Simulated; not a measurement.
# MgF2 (P4_2/mnm): K_Mg, q = −1, part 2 of 2

One charge state (−1) of a substitutional impurity in MgF2 (P4_2/mnm), run in a cell of 72 host atoms with 1 Mg taken out and 1 K put in.

Plane-wave PAW DFT, PBEsol; relaxation and single points of a defect supercell at fixed charge in a uniform background.

So far: The structure; Relaxation, PBEsol.

### 3. Single point

Level of this step: plane-wave PAW DFT, PBEsol; single point of a charged defect supercell on the structure relaxed with PBEsol; PAW set soft_1.

The relaxed structure is kept and the sampling changed to a 2×2×2 shifted mesh. This run also reports how far each state near the gap is spread.

The sampling is now a 2×2×2 shifted mesh.

Contents of qm1.point/input.yaml:

```yaml
crystal:
  checkpoint: "../qm1.relax.run"
  host: checkpoint
total_charge: -1
basis:
  ecutwfc: 420
  xc_grid: 2
hamiltonian:
  xc: pbesol
  pseudopotentials: { kind: paw, paw: { folder: soft_1 }, xc_functional: pbe }
kpoints:
  mp_grid: { grid: [2, 2, 2], shift: [0.5, 0.5, 0.5] }
scf:
  occupations: { method: fermi_dirac, width: 0.01 }
  max_iter: 80
output:
  forces: true
  eigenvalues: true
  charged_corrections:
    epsilon: [2.03, 2.03, 2.06]
    static_epsilon: [5.73, 5.73, 4.84]
    defect_position: [0.5, 0.5, 0.666667]
  eigenstates: { localisation: true }
  populations: true
  band_densities: [{ bands: [v1, v1] }, { bands: [c1, c1] }]
  write_density: true
  write_potential: true
  volumetric_format: npy
  elf: true
checkpoint:
  read: "../qm1.relax.run"
  write: "../qm1.point.run"
  compress: false
  write_wavefunctions: false
  write_every: 100000
```

Launch:

```bash
$ dft run input.yaml --threads 4 --pin off --max-ram 15073MiB --backend cpu --events-out ev --progress --plain --runs-dir out
```

Numbers of over 12 decimals in the logs are rounded to 6 here.

The program printed:

```text
[...]
Warning: the atoms were moved onto the symmetric positions of the space group found under crystal.symmetry.tolerance 1.0e-5 (fractional; [...]
Warning: at least one further symmetry operation maps every atom of the structure, as the run holds it, onto an atom to within 2.88e-5 (fractional), and is not used: no operation is sought that the atoms, as the run holds them, miss by more than 2.00e-5, [...]
Warning: checkpoint.read: the run can stay near the saved state's solution: 62 site(s) moved relative to the saved geometry (max |Δs| = 5.875e-6 fractional); [...]
crystal.checkpoint: the structure is that of <dir>, a `relax` run, at its step 6: its result, under pbesol at a charge of -1 e; 72 atoms read, 0 with a starting moment; crystal.structure_sha256 for this input is
[...]
Crystal: 72 atoms, lattice volume = 791.292 Å³
Basis set: ecut = 420 eV, 15483 PW (Γ), exchange–correlation on 128×128×128 points (8 copies of the dense FFT grid, shifted against one another)
Bands: 360, of which v1, the nominal top of the filled ones, is band 288 counted from 1 (287 counted from 0)
Symmetry: 2 space group operations
[...]
k-points: 2 of 8 (time reversal used)
[...]
iter 1 solved again at ethr=3.58e-8 eV; its pass at ethr=3.10e-3 eV (dr2=2.06e-4 eV) is discarded
[...]
SCF iter   3: F=-84025.118964 eV  HF=-84025.118964 eV  |F-HF|=5.88e-9  |Δ(HF+E_count)|=   2.63e-7  Δρ=2.32e-6  dr2=2.21e-8  ethr=1.74e-11  ⟨swp⟩=12.5  Hψ=4766  notcnv=0
SCF 1 converged in 3 iterations: F = -84025.118964 eV  dr2 = 2.21e-8
[...]
SCF converged after 3 iterations
Free energy (F): -84025.118964 eV
[...]
Internal energy: -84025.118964 eV  (E = F + TS)
E sigma→0 (E₀):  -84025.118964 eV
Fermi energy:    6.145842 eV
[...]
--- Forces (eV/Å), atoms counted from 1 ---
  atom   1  Mg     0.00012245    -0.00002814     0.00000000
  atom   2  Mg     0.00019951    -0.00014057     0.00057197
  [... 12 atoms left out ...]
  atom  15  F      0.00049882    -0.00032508     0.00000000
  [... 12 atoms left out ...]
  atom  28  F      0.00015014    -0.00033081    -0.00051548
  [... 5 atoms left out ...]
  atom  34  F      0.00015014    -0.00033081     0.00051548
  [... 13 atoms left out ...]
  atom  48  F     -0.00021013     0.00044972    -0.00017648
  [... 4 atoms left out ...]
  atom  53  F      0.00031958    -0.00058836     0.00000000
  atom  54  F     -0.00021013     0.00044972     0.00017648
  [... 1 atom left out ...]
  atom  56  Mg    -0.00000275     0.00021368    -0.00001408
  [... 5 atoms left out ...]
  atom  62  Mg    -0.00000275     0.00021368     0.00001408
  [... 5 atoms left out ...]
  atom  68  K     -0.00036968     0.00040729     0.00000000
  [... 2 atoms left out ...]
  atom  71  F     -0.00020406    -0.00068454     0.00000000
  [... 1 atom left out ...]
  max |Σ_I F_I| component: 6.38e-5 eV/Å
[...]
F Makov-Payne    = n/a  (the rows are of the electrons' constant alone; dft place-levels tells what screens the charge)
[...]
--- Band table (eV) ---
[...]
--- Löwdin populations: 72 sites ---
  site symbol       q [e]
     0     Mg      8.3465
     1     Mg      8.3463
  [... 12 atoms left out ...]
    14      F      7.7872
  [... 12 atoms left out ...]
    27      F      7.7888
  [... 5 atoms left out ...]
    33      F      7.7888
  [... 13 atoms left out ...]
    47      F      7.7889
  [... 4 atoms left out ...]
    52      F      7.7744
    53      F      7.7889
  [... 1 atom left out ...]
    55     Mg      8.3408
  [... 5 atoms left out ...]
    61     Mg      8.3408
  [... 5 atoms left out ...]
    67      K      8.1866
  [... 2 atoms left out ...]
    70      F      7.7872
  [... 1 atom left out ...]
  spilling = 0.004358 (of n_electrons = 576.000000)
--- Band densities, each state counted as filled ---
  window                                       electrons  max residual (eV)  cut levels
  bands: [v1, v1]                               2.000000             2.0e-9           0
  bands: [c1, c1]                               2.000000             2.1e-4           0
```

Run time: 42 s. Hardware: 4 threads of AMD EPYC 7R13 (Zen 3), shared host; peak memory 2.8 GiB.

Under PBEsol at a 2×2×2 shifted mesh the largest force component on this structure is 0.00 eV/Å.

States next to the filling edge at the first k-point, on the run's own zero (eigenstates.tsv). The participation number counts the atoms that a state is spread over, of 72; bands count from 0.

```csv
spin,band,energy (eV),occupation,participation,largest share on,share
both,282,2.286,2.00,9.5,F48,0.16
both,283,2.326,2.00,8.6,F28,0.17
both,284,2.333,2.00,3.9,F15,0.35
both,285,2.382,2.00,11.7,F28,0.14
both,286,2.416,2.00,7.3,F54,0.18
both,287,2.449,2.00,7.9,F48,0.18
both,288,9.845,0.00,69.0,F46,0.02
both,289,11.018,0.00,54.0,F51,0.03
both,290,11.097,0.00,53.7,F3,0.03
both,291,11.202,0.00,54.0,F11,0.04
both,292,12.072,0.00,60.2,F3,0.03
```

Under PBEsol at the first k-point of a 2×2×2 shifted mesh, the highest filled state is spread over 8 of 72 atoms, and the lowest empty one, 7.40 eV above it, is spread over 69 of 72 atoms.

Löwdin populations of the atoms near the centre, and their excess over far atoms of the same element, which can also hold differences between inequivalent host sites (the log counts sites from 0):

```csv
atom,distance from the centre (Å),electrons,excess
K68,0.00,8.187,-
F15,2.27,7.787,0.009
F71,2.28,7.787,0.009
F28,2.37,7.789,0.011
F34,2.38,7.789,0.011
F48,2.38,7.789,0.011
F54,2.38,7.789,0.011
Mg62,3.10,8.341,-0.006
```

Smooth density of the highest filled band in the ab plane at fractional z = 0.667, through the centre, with atoms of Mg and F and K within 0.45 Å of it.

Values in units of 1e-2 Å⁻³, 13 rows by 16 columns, each cell a mean:
```
0.0 0.0 0.0 0.0 0.0 0.1 0.0 0.0 0.0 0.0 0.0 0.0 0.0 0.0 0.0 0.0
0.0 0.0 0.0 0.0 0.1 0.9 0.2 0.0 0.0 0.0 0.0 0.0 0.0 0.1 0.0 0.0
0.0 0.0 0.0 0.0 0.0 0.5 0.5 0.0 0.0 0.0 0.0 0.0 0.0 0.0 0.0 0.0
0.0 0.1 0.2 0.0 0.0 0.0 0.0 0.0 0.0 0.1 0.5 0.1 0.0 0.0 0.0 0.0
0.0 0.3 0.9 0.6 0.0 0.0 0.0 0.1 0.1 0.0 0.3 0.5 0.0 0.0 0.0 0.0
0.0 0.0 0.1 0.1 0.0 0.0 0.5 3.6 1.5 0.1 0.0 0.0 0.0 0.0 0.0 0.0
0.0 0.0 0.0 0.0 0.0 0.0 0.6 2.9 4.3 2.1 0.1 0.0 0.0 0.0 0.0 0.0
0.0 0.0 0.0 0.0 0.1 0.1 0.0 0.4 2.1 0.7 0.0 0.0 0.1 0.3 0.0 0.0
0.0 0.0 0.0 0.0 0.3 0.6 0.1 0.0 0.0 0.0 0.0 0.0 0.2 0.9 0.7 0.1
0.0 0.0 0.0 0.0 0.0 0.2 0.1 0.0 0.0 0.0 0.1 0.0 0.0 0.0 0.1 0.0
0.0 0.0 0.1 0.0 0.0 0.0 0.0 0.0 0.0 0.2 1.0 0.1 0.0 0.0 0.0 0.0
0.0 0.0 0.1 0.0 0.0 0.0 0.0 0.0 0.0 0.0 0.6 0.3 0.0 0.0 0.0 0.0
0.0 0.0 0.0 0.0 0.0 0.0 0.0 0.0 0.0 0.0 0.0 0.0 0.0 0.0 0.0 0.0
```
Columns run along a (9.3 Å), rows up along b (9.3 Å). Atoms in or near the plane, at fractional coordinates: Mg at (0.00, 0.00), F at (0.33, 0.33), F at (0.14, 0.14), Mg at (0.00, 0.50), F at (0.35, 0.85), F at (0.15, 0.65), Mg at (0.50, 0.00), F at (0.85, 0.35), F at (0.65, 0.15), K at (0.50, 0.50), F at (0.86, 0.86), F at (0.67, 0.67).

Smooth density of the lowest empty band in the ab plane at fractional z = 0.667, through the centre, with atoms of Mg and F and K within 0.45 Å of it.

Values in units of 1e-2 Å⁻³, 13 rows by 16 columns, each cell a mean:
```
0.3 0.4 0.5 0.4 0.2 0.2 0.2 0.2 0.3 0.4 0.5 0.4 0.2 0.1 0.1 0.1
0.4 0.5 0.5 0.3 0.2 1.8 0.6 0.2 0.4 0.4 0.4 0.3 0.1 1.5 1.1 0.1
0.4 0.4 0.4 0.3 0.1 0.6 0.2 0.2 0.3 0.2 0.2 0.1 0.1 0.3 0.3 0.2
0.3 0.1 0.5 0.2 0.2 0.2 0.2 0.2 0.2 0.1 0.5 0.6 0.1 0.2 0.3 0.4
0.3 0.3 2.2 0.4 0.2 0.3 0.2 0.1 0.1 0.0 0.4 0.6 0.1 0.3 0.4 0.5
0.3 0.2 0.2 0.1 0.2 0.2 0.1 0.1 0.1 0.0 0.0 0.1 0.2 0.4 0.5 0.4
0.4 0.4 0.4 0.3 0.2 0.1 0.0 0.2 0.3 0.1 0.1 0.2 0.2 0.3 0.4 0.3
0.4 0.5 0.4 0.2 0.1 0.1 0.0 0.0 0.1 0.1 0.2 0.2 0.1 0.3 0.2 0.2
0.4 0.4 0.3 0.1 0.5 1.1 0.1 0.1 0.2 0.2 0.3 0.3 0.1 1.9 0.9 0.2
0.4 0.2 0.1 0.1 0.1 0.3 0.1 0.2 0.2 0.2 0.1 0.2 0.2 0.2 0.2 0.3
0.3 0.3 1.1 0.2 0.1 0.2 0.3 0.3 0.3 0.2 1.4 0.5 0.3 0.4 0.4 0.4
0.2 0.3 1.4 0.2 0.2 0.4 0.4 0.4 0.3 0.2 1.1 0.3 0.3 0.5 0.5 0.5
0.2 0.2 0.2 0.3 0.4 0.4 0.5 0.3 0.3 0.3 0.3 0.3 0.4 0.4 0.4 0.3
```
Columns run along a (9.3 Å), rows up along b (9.3 Å). Atoms in or near the plane, at fractional coordinates: Mg at (0.00, 0.00), F at (0.33, 0.33), F at (0.14, 0.14), Mg at (0.00, 0.50), F at (0.35, 0.85), F at (0.15, 0.65), Mg at (0.50, 0.00), F at (0.85, 0.35), F at (0.65, 0.15), K at (0.50, 0.50), F at (0.86, 0.86), F at (0.67, 0.67).

ELF in the ab plane at fractional z = 0.667, through the centre, with atoms of Mg and F and K within 0.45 Å of it. It is the smooth field of the valence electrons, not physical close to the nuclei.

Ten even steps from '0' (0.01) to '9' (0.86), each cell a mean:
```
23000001331133300000144213
20000026887212000001689831
00000048989710000003897882
00000058868830000003886884
00000027889720001211589973
00245203677400036763146630
03788730122000279887201100
05887972000000279678500000
05987973000122149888400000
02699861001688514786200000
32156520005999961232000013
13101000017987993000000022
23000001104998994000133113
21000025641599961002688621
00000158985136510004888971
00000278789300000005876883
00000168789510000002788972
00233137887300035520367630
03788512442000379873012100
16988840000001598787100000
16977961000000598787200000
03899851000000179986100000
32267520000133215652000013
13111000000221300100000022
```
Columns run along a (9.3 Å), rows up along b (9.3 Å). Atoms in or near the plane, at fractional coordinates: Mg at (0.00, 0.00), F at (0.33, 0.33), F at (0.14, 0.14), Mg at (0.00, 0.50), F at (0.35, 0.85), F at (0.15, 0.65), Mg at (0.50, 0.00), F at (0.85, 0.35), F at (0.65, 0.15), K at (0.50, 0.50), F at (0.86, 0.86), F at (0.67, 0.67).

From the caveats of place-levels on the PBEsol run of this state at a 2×2×2 shifted mesh, each cut to its opening words:

- charge −1: it parts from the run at its places by a charge that spreads by about 3.8 Å along one vector (1.6 Å or more is wide), by its potential at epsilon [2.03, 2.03, [...]
- charge −1: its alignment with the host at atomic sites is doubtful: the mean over the far sites moves by +0.0581 eV from their farther parts to their nearer, more than [...]
- charge −1: its displacements don't fall off away from the defect: farther atoms stand 0.01 Å off the host's places

### 4. Results

| Quantity | Value |
| --- | --- |
| charge | −1 |
| total moment | none, the run has no spin polarisation |
| energy gained in the first finished relaxation of this state as set up | 5.68 eV, from the randomly displaced start |
| largest displacement from the ideal sites | 0.38 Å |
| neighbours of K68 | F 2.28, F 2.28, F 2.37, F 2.37, F 2.38, F 2.38 Å |
| move of K68 off its site | 0.01 Å |
| highest filled state at the first k-point | spread over 8 of 72 atoms |
| lowest empty state at the first k-point | 7.40 eV above it, spread over 69 of 72 atoms |

**Reading.** At charge −1 the cell relaxes by 5.68 eV from its start (a figure that depends in part on that start) in its first finished relaxation; after the last one (PBEsol) atoms stand up to 0.38 Å from the ideal sites; at the first k-point the highest filled state is spread over 8 of 72 atoms and the lowest empty one lies 7.40 eV above it. place-levels (PBEsol) holds charge −1 at 0 μB, and puts (0/−1) at 0.45 eV above the valence top, with a gap of 6.89 eV. The energy fell by 5.680 eV from the randomly displaced start; against the sites as typed, F48 ends farthest off, by 0.38 Å, once the mean shift is taken out. Against a neutral run at the same places, place-levels reads the difference in charge as wide (3.75 Å where it is widest against the cell, wide from 1.59 Å); the carrier so read can be that of either run. What this leaves open: PBEsol makes the gap too small and tends to spread out bound carriers.

[Logs are printed without paths, hosts, clocks, repeated set-up lines and the standing remarks that a program may print on its own settings, such as how far it seeks lower states.]

[Hosts, paths, dates, database ids (printed as entryN), source tags and the programs' standing remarks are cut or masked in the printed files.]

[A defect's name tells the site on which it was built; relaxed atoms can leave that site.]

[For some hosts the program warned that the k-mesh of the response run may be too coarse for force constants and the static dielectric constant; such warnings are not shown here.]
